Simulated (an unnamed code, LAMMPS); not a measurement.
# Aqueous H3O+ and HSO4-, 2.1 mol of acid per kg of water at 280 K (182 atoms): cost and accuracy of settings

One fixed geometry of aqueous H3O+ and HSO4-, 2.1 mol of acid per kg of water at 280 K (182 atoms) is solved on a ladder of settings. A setting counts as converged where the r.m.s. difference of forces stays under 1 % of the r.m.s. force.

Main program and level: unnamed code; Kohn-Sham DFT, PBE+D4, PAW (set soft_2), plane waves.

Report form: the programs' logs are mostly left out.

### 1. The starting structure

The cell holds 182 atoms: 64 O, 2 S and 116 H. Cell: a = 12.156 Å, b = 12.156 Å, c = 12.156 Å, α = 90.0°, β = 90.0°, γ = 90.0°. 54 H2O, 2 H3O+, 2 HSO4- placed at random, at 1.11 g/cm³; overlaps pushed apart, then 10 ps at 420 K with MMFF94 bonds, angles, torsions, charges and radii (Halgren, J. Comput. Chem. 17, 490 (1996)) in harmonic and 12-6 forms; SPC/E water (Berendsen, Grigera and Straatsma, J. Phys. Chem. 91, 6269 (1987)). Snapshot after 20 ps at 280 K and fixed volume.

What the set-up can't give: The network of contacts between molecules at the start is that of the classical potential that made the cell, and needn't be the one that DFT or experiment would give. The density was typed from a rule of thumb and may lie off the real one at this temperature. Only the Γ point is sampled, in a cell whose shortest periodic width is 12 Å.

### 2. The classical run that made the cell

A classical potential supplies the starting structure, since it reaches far longer times than DFT.

This step: classical MD, MMFF94 bonds, angles, torsions, charges and radii (Halgren, J. Comput. Chem. 17, 490 (1996)) in harmonic and 12-6 forms; SPC/E water (Berendsen, Grigera and Straatsma, J. Phys. Chem. 91, 6269 (1987)) (LAMMPS 22 Jul 2025 - Update 4).

Input file in.lmp:

```
# aqueous H3O+ and HSO4-, 2.1 mol of salt per kg of water
units real
atom_style full
boundary p p p
bond_style harmonic
angle_style harmonic
dihedral_style opls
improper_style harmonic
special_bonds lj 0 0 0.5 coul 0 0 0.75
read_data data.lmp
neigh_modify delay 0 every 1 check yes one 4000
comm_modify cutoff 12.0
timestep 0.5
thermo_style custom step time temp pe press density
thermo_modify norm yes
# push overlapping molecules apart
pair_style soft 2.6
pair_coeff * * 0.0
variable a equal ramp(1,60)
fix ad all adapt 1 pair soft a * * v_a
velocity all create 420 121442 mom yes dist gaussian
fix lim all nve/limit 0.03
fix lan all langevin 420 420 50 121443 zero yes
thermo 1000
run 3000 post no
unfix ad
pair_style lj/cut/coul/long 9.0
pair_modify mix arithmetic tail yes
pair_coeff 1 1 0.0763 3.0430   # O
pair_coeff 2 2 0.2681 3.4180   # S
pair_coeff 3 3 0.0763 3.0960   # O
pair_coeff 4 4 0.0100 1.2000   # H
pair_coeff 5 5 0.0763 3.3270   # O
pair_coeff 6 6 0.1553 3.1660   # O
# [... 20 lines left out ...]
compute msd all msd com yes
thermo 5000
fix md all nvt temp 280 280 100
run 20000 post no
print "== T280: mean square displacement over the hold $(c_msd[4]:%.2f) A^2"
unfix md
uncompute msd
write_dump all custom T280.dump id type xs ys zs modify sort id
```

Launch:

```
$ lmp -in in.lmp -log none -nocite
```

The input also reads data.lmp (atoms, bonds and types; not printed here).

### 3. Plane-wave single point

This run is the reference for what follows, at a cutoff of 420 eV.

Input file input.yaml:

```yaml
crystal:
  lattice:
    - [12.15575, 0.0, 0.0]
    - [0.0, 12.15575, 0.0]
    - [0.0, 0.0, 12.15575]
  atoms:
    - { symbol: O, position: [0.6689, 0.30528, 0.47736] }
    - { symbol: S, position: [0.74906, 0.37852, 0.55187] }
    - { symbol: O, position: [0.68315, 0.46918, 0.58865] }
    - { symbol: O, position: [0.8362, 0.41067, 0.48583] }
    - { symbol: O, position: [0.77877, 0.30175, 0.63707] }
    - { symbol: H, position: [0.72026, 0.25566, 0.44303] }
    - { symbol: O, position: [0.01932, 0.41746, 0.62571] }
    - { symbol: S, position: [0.13576, 0.37369, 0.5888] }
    - { symbol: O, position: [0.16914, 0.46274, 0.51693] }
    - { symbol: O, position: [0.09889, 0.27137, 0.53508] }
    - { symbol: O, position: [0.19, 0.3537, 0.69162] }
    - { symbol: H, position: [0.97198, 0.39955, 0.563] }
    - { symbol: O, position: [0.29814, 0.3486, 0.13552] }
    - { symbol: H, position: [0.23354, 0.38761, 0.16802] }
    - { symbol: H, position: [0.30578, 0.38674, 0.06395] }
    - { symbol: H, position: [0.364, 0.3687, 0.1785] }
    - { symbol: O, position: [0.11998, 0.65966, 0.46843] }
    - { symbol: H, position: [0.08612, 0.69135, 0.53415] }
    - { symbol: H, position: [0.15694, 0.58644, 0.48924] }
    - { symbol: H, position: [0.05438, 0.62855, 0.42779] }
    - { symbol: O, position: [0.17069, 0.6128, 0.83499] }
    - { symbol: H, position: [0.09973, 0.58927, 0.80067] }
    - { symbol: H, position: [0.23066, 0.56139, 0.81198] }
    - { symbol: O, position: [0.08925, 0.41392, 0.98107] }
    - { symbol: H, position: [0.08844, 0.33167, 0.98246] }
    - { symbol: H, position: [0.05557, 0.44049, 0.91088] }
    - { symbol: O, position: [0.64674, 0.96962, 0.56045] }
    - { symbol: H, position: [0.5771, 0.94268, 0.59497] }
    - { symbol: H, position: [0.6743, 0.03516, 0.60184] }
    - { symbol: O, position: [0.09764, 0.3896, 0.23195] }
    - { symbol: H, position: [0.10351, 0.3364, 0.29443] }
    - { symbol: H, position: [0.02105, 0.38833, 0.20196] }
    [... 144 atom lines left out ...]
    - { symbol: O, position: [0.81607, 0.68733, 0.07741] }
    - { symbol: H, position: [0.80594, 0.72732, 0.14859] }
    - { symbol: H, position: [0.8958, 0.67012, 0.06674] }
    - { symbol: O, position: [0.07608, 0.75633, 0.22235] }
    - { symbol: H, position: [0.03649, 0.77853, 0.29096] }
    - { symbol: H, position: [0.0369, 0.69302, 0.18736] }
kpoints:
  mp_grid: { grid: [1, 1, 1] }
hamiltonian:
  xc: pbe
  dispersion: d4
scf:
  occupations: { method: fixed }
output:
  forces: true
  stress: true
  populations: true
  dos:
    method: { smearing: { sigma: 0.1 } }
    de: 0.1
    projected: { site_lists: { H: [H], O: [O], S: [S] } }
  eigenvalues: true
  write_density: true
  write_potential: true
  volumetric_format: npy
  elf: true
```

Launch:

```
$ dft run input.yaml --threads 4 --pin off --max-ram 8192MiB --backend cpu --events-out ev --progress --plain --runs-dir out
```

Run time: 17 s. Hardware: 4 threads of Intel Xeon 6975P-C (Granite Rapids), shared host; peak memory 2.6 GiB.

The program notes that the exchange-correlation potential is rough where the density is thin.

Read from the output:

| Item | Value |
| --- | --- |
| free energy | -39984.4852 eV |
| free energy per atom | -219.6950 eV/atom |
| SCF cycles | 9 |
| pressure | -0.917 GPa |
| r.m.s. force component | 0.6682 eV/Å |
| longest force | 5.058 eV/Å |
| Fermi energy | -1.795 eV |
| gap (highest filled to lowest empty level) | 4.155 eV |
| spilling of the projection | 0.01205 |

The r.m.s. force component of 0.67 eV/Å and the pressure of -0.92 GPa set the scale for the differences below.

### 4. Functional r2SCAN+D4 (500 eV)

The meta-GGA r2SCAN uses the kinetic energy density as well as the density and its gradient. Besides, the parameters of the dispersion term change with the functional and the cutoff goes from 420 to 500 eV.

This step: Kohn-Sham DFT, r2SCAN+D4, PAW (set soft_2), plane waves (unnamed code).

input.yaml, the sections that differ from step 3:

```yaml
hamiltonian:
  xc: r2scan
  dispersion: d4
output:
  forces: true
  stress: true
  populations: true
  dos:
    method: { smearing: { sigma: 0.08 } }
    de: 0.1
    projected: { site_lists: { H: [H], O: [O], S: [S] } }
  eigenvalues: true
# crystal, kpoints, scf: as in step 3
```

It took 36 s on 4 threads; peak memory 4.9 GiB; 2.2 min of CPU time.

Forces differ from the reference by 275 meV/Å r.m.s., 41 % of their size; the pressure by -2.2 GPa and the gap by +0.61 eV. It took 36 s and 9 cycles; the reference's time can't be set against it, since the two runs asked for unlike analyses.

### 5. Support functions low

With localised support functions most steps grow linearly with size, though the diagonalisation grows faster unless the density matrix is cut; this run measures error and cost at this size.

This step: Kohn-Sham DFT, PBE+D4, PAW (set soft_2), localised support functions (low) (unnamed code).

input.yaml, the sections that differ from step 4:

```yaml
hamiltonian:
  xc: pbe
  dispersion: d4
scf:
  occupations: { method: fixed }
  eigensolver: { kind: { support_functions: { accuracy: low } } }
  max_iter: 150
output:
  forces: true
  stress: true
  populations: true
  dos:
    method: { smearing: { sigma: 0.15 } }
    de: 0.1
    projected: { site_lists: { H: [H], O: [O], S: [S] } }
  eigenvalues: true
# crystal, kpoints: as in step 4
```

Run time: 100 s. Hardware: 4 threads; peak memory 3.6 GiB.

The program notes that the band table was not solved further than the SCF left it and it switched symmetry off.

Keys that differ from the reference: support_functions.accuracy = "low" and scf.max_iter = 150.

Forces differ from the reference by 12 meV/Å r.m.s., 1.9 % of their size, over a tolerance of 1 %; the energy by -6.0 meV/atom and the pressure by -0.080 GPa. It took 100 s and 11 cycles; the reference's time can't be set against it, since the two runs asked for unlike analyses.

### 6. Functional PBE0+D4

PBE0 mixes in a quarter of exact exchange at all ranges. Besides, the parameters of the dispersion term change with the functional.

This step: Kohn-Sham DFT, PBE0+D4, PAW (set soft_2), plane waves (unnamed code).

Changes to input.yaml since step 5:

```diff
@@ -10,3 +10,3 @@
 hamiltonian:
-  xc: pbe
+  xc: pbe0
   dispersion: d4
@@ -14,4 +14,2 @@
   occupations: { method: fixed }
-  eigensolver: { kind: { support_functions: { accuracy: low } } }
-  max_iter: 150
 output:
```

Wall time 3.9 min (4 threads); peak memory 5.8 GiB.

The program notes that the exchange threshold is loose for the stress and the SCF threshold is loose for the stress.

Forces differ from the reference by 375 meV/Å r.m.s., 56 % of their size; the pressure by -2.6 GPa and the gap by +2.7 eV. It took 3.9 min and 17 cycles; the reference's time can't be set against it, since the two runs asked for unlike analyses.

### 7. Cutoff 350 eV

The basis is cut, and this run measures the price in accuracy. It goes from 420 to 350 eV.

This step: Kohn-Sham DFT, PBE+D4, PAW (set soft_2), plane waves (unnamed code).

input.yaml, the sections that differ from step 6:

```yaml
hamiltonian:
  xc: pbe
  dispersion: d4
output:
  forces: true
  stress: true
  populations: true
  dos:
    method: { smearing: { sigma: 0.08 } }
    de: 0.1
    projected: { site_lists: { H: [H], O: [O], S: [S] } }
  eigenvalues: true
basis:
  ecutwfc: "350 eV"
# crystal, kpoints, scf: as in step 6
```

Run time: 14 s. Hardware: 4 threads; peak memory 2 GiB; 53 s of CPU time.

The program notes that the cutoff lies under the one recommended for these potentials.

Forces differ from the reference by 9.5 meV/Å r.m.s., 1.4 % of their size, over a tolerance of 1 %; the energy by +39 meV/atom, the pressure by +0.069 GPa and the gap by -0.0096 eV.

### 8. What each setting buys

Each row is set against the plane-wave reference (Kohn-Sham DFT, PBE+D4, PAW (set soft_2), plane waves; r.m.s. force component 0.668 eV/Å). Energies are set beside the reference only for runs with its functional, potentials and electron count. The program adds a Pulay correction for the finite basis to its stress, so pressure follows the cutoff otherwise than in a code without one. Times are for 4 threads of Intel Xeon 6975P-C (Granite Rapids), shared host. The reference's time includes ELF and grids, which some other runs skip.

| run | Δ force, r.m.s. (meV/Å) | share of r.m.s. force (%) | Δ energy (meV/atom) | Δ pressure (GPa) | Δ gap (eV) | cycles | time | host memory (GiB) |
| --- | --- | --- | --- | --- | --- | --- | --- | --- |
| reference | - | - | - | - | - | 9 | 17 s | 2.6 |
| functional r2SCAN+D4 (500 eV) | 275 | 41.1 | - | -2.16 | 0.609 | 9 | 36 s | 4.9 |
| support functions low | 12.4 | 1.86 | -6.04 | -0.0802 | 0.0011 | 11 | 100 s | 3.6 |
| functional PBE0+D4 | 375 | 56.1 | - | -2.62 | 2.66 | 17 | 3.9 min | 5.8 |
| cutoff 350 eV | 9.50 | 1.42 | 38.7 | 0.0692 | -0.0096 | 9 | 14 s | 2.0 |

### 9. The reference in detail

The comparisons rest on this run, so its electronic structure is set out here.

Neighbours are counted within 1.21 Å (H-O), 2.02 Å (O-S).

Length of the force by element and coordination:

| element | coordination | atoms | mean length of the force (eV/Å) | spread | least | most |
| --- | --- | --- | --- | --- | --- | --- |
| H | all | 116 | 0.954 | 0.345 | 0.205 | 2.59 |
| O | all | 64 | 0.899 | 0.682 | 0.245 | 5.06 |
| O | 1 | 6 | 2.17 | 1.40 | 0.463 | 5.06 |
| O | 2 | 56 | 0.752 | 0.340 | 0.245 | 1.96 |
| O | 3 | 2 | 1.21 | 0.480 | 0.728 | 1.69 |
| S | all | 2 | 4.63 | 0.239 | 4.39 | 4.87 |

Löwdin charges by element and coordination (they lack the spilled electrons, 0.034 e an atom on average):

| element | coordination | atoms | mean charge (e) | spread | least | most |
| --- | --- | --- | --- | --- | --- | --- |
| H | all | 116 | 0.390 | 0.0134 | 0.368 | 0.435 |
| O | all | 64 | -0.689 | 0.0454 | -0.740 | -0.460 |
| O | 1 | 6 | -0.724 | 0.0147 | -0.740 | -0.698 |
| O | 2 | 56 | -0.693 | 0.0224 | -0.739 | -0.645 |
| O | 3 | 2 | -0.472 | 0.0116 | -0.484 | -0.460 |
| S | all | 2 | 2.53 | 0.0324 | 2.50 | 2.56 |

States in the cell by windows of 1 eV, zero at the Fermi level; the larger projections on atomic orbitals stand beside the total:

| from (eV) | to (eV) | total | O p | H s |
| --- | --- | --- | --- | --- |
| -14 | -12 | 0.0 | 0.0 | 0.0 |
| -12 | -11 | 1.9 | 0.9 | 0.2 |
| -11 | -10 | 2.1 | 1.0 | 0.2 |
| -10 | -9 | 2.2 | 1.5 | 0.5 |
| -9 | -8 | 16.0 | 10.6 | 3.2 |
| -8 | -7 | 34.2 | 23.5 | 9.5 |
| -7 | -6 | 65.9 | 45.7 | 18.0 |
| -6 | -5 | 15.6 | 11.4 | 2.9 |
| -5 | -4 | 25.5 | 21.1 | 1.9 |
| -4 | -3 | 45.6 | 37.6 | 3.4 |
| -3 | -2 | 45.3 | 39.6 | 1.9 |
| -2 | -1 | 65.0 | 62.6 | 0.7 |
| -1 | 0 | 62.2 | 61.2 | 0.3 |
| 0 | 1 | 2.6 | 2.5 | 0.0 |
| 1 | 4 | 0.0 | 0.0 | 0.0 |
| 4 | 5 | 3.9 | 0.6 | 1.6 |

With fixed occupations the program's Fermi level is the highest filled level; weight inside the gap is the broadening of levels at its edges.

Between -25 and -14 eV lie 128 more states.

The levels nearest the highest filled one (over half full), pooled over k-points and spins:

| level less the highest filled one (eV) | occupation |
| --- | --- |
| -0.247 | 2 |
| -0.189 | 2 |
| -0.179 | 2 |
| -0.172 | 2 |
| -0.0237 | 2 |
| 0 | 2 |
| 4.16 | 0 |
| 4.83 | 0 |
| 5.40 | 0 |
| 5.61 | 0 |
| 5.71 | 0 |
| 5.74 | 0 |

ELF in the bc plane at fractional x = 0.128, with atoms of S and O and H within 0.2 Å of it. It is the smooth field of the valence electrons, not physical close to the nuclei.

Ten even steps from '0' (0.00) to '9' (0.96), each cell a mean:
```
0036787510477888620000000124553100
0001223420135777300244300477888510
0000159972001343002677621899558620
0001478775200000004787741588788510
0001698788400000014898741024676200
0000577788223310002676410000221000
1000133221367630000111000100000000
0000000001467531000000000100000000
0000000111355442000000000000000000
0000003666641144321000000000000000
0000004887774377763013465200000000
0000003788764478883377787410000000
0000001257631268861487478610000000
0012346521100024410147898510000000
0025677752000000000013564100000000
0035876772133210000000000000000000
0013677851498655410000013432000000
0000234410588788730000258876310000
0000000000478888620000258998520000
0000000000478886200000025787410000
0001221100023321000110001232000110
0047766530000000000110000000001221
0179978860012465200100000000001221
0157878850256788610000000000000000
```
Columns run along b (12.2 Å), rows up along c (12.2 Å). Atoms in or near the plane, at fractional coordinates: S at (0.37, 0.59), O at (0.66, 0.47), H at (0.20, 0.90), H at (0.26, 0.78), O at (0.85, 0.89), H at (0.77, 0.88).

Electrostatic potential energy in the bc plane at fractional x = 0.128, with atoms of S and O and H within 0.2 Å of it. With pseudopotentials it is smooth inside the atoms' cores, unlike the true potential.

Ten even steps from '0' (-37 eV) to '9' (5 eV), each cell a mean:
```
9999868999877325999999999999999999
9999986689999878999999999887436999
9999982179999999999988998401002899
9999972158999999999722698655226999
9999960014899999998614799999999999
9999997632789999999878999999999999
9999999988888899999999999999999999
9999999999876678999999999999999999
9999999998731137899999999999999999
9999999986400005899999989999999999
9999999830000013589888878899999999
9999999831365551268764227899999999
9999999888898887788640005999999999
9999998789999999999874238999999999
9999843689999999999998899999999999
9999600389988999999999999999999999
9999854799746899999999999999999999
9999999999863259999999999889999999
9999999999983038999999999668999999
9999999999998789999999999889999999
9999999999999999999999999999999999
9987789999999999999999999999999999
9984115999999999999999999999999999
9997102899888647999999999999999999
```
Columns run along b (12.2 Å; values clipped at the 3rd and 97th percentile), rows up along c (12.2 Å). Atoms in or near the plane, at fractional coordinates: S at (0.37, 0.59), O at (0.66, 0.47), H at (0.20, 0.90), H at (0.26, 0.78), O at (0.85, 0.89), H at (0.77, 0.88).

Mean Löwdin charges: H +0.39, O -0.69, S +2.53 e (they miss 1.2 % of the electrons, so they add up to more than the cell's charge). The largest share in the top eV of filled states is O p (99 % of the projected weight), and in the lowest eV of empty states H s (43 % of the projected weight).

(Continued in part 2 of 2.)

[Logs are printed without paths, hosts, clocks, repeated set-up lines and the standing remarks that a program may print on its own settings, such as how far it seeks lower states.]

[Hosts, paths, dates, database ids (printed as entryN), source tags and the programs' standing remarks are cut or masked in the printed files.]

[The MMFF94 radii named for the starting cell were scaled by 0.96; in molecules described by MMFF94, hydrogen bound to N, O or S took a small fixed 12-6 site in their place.]
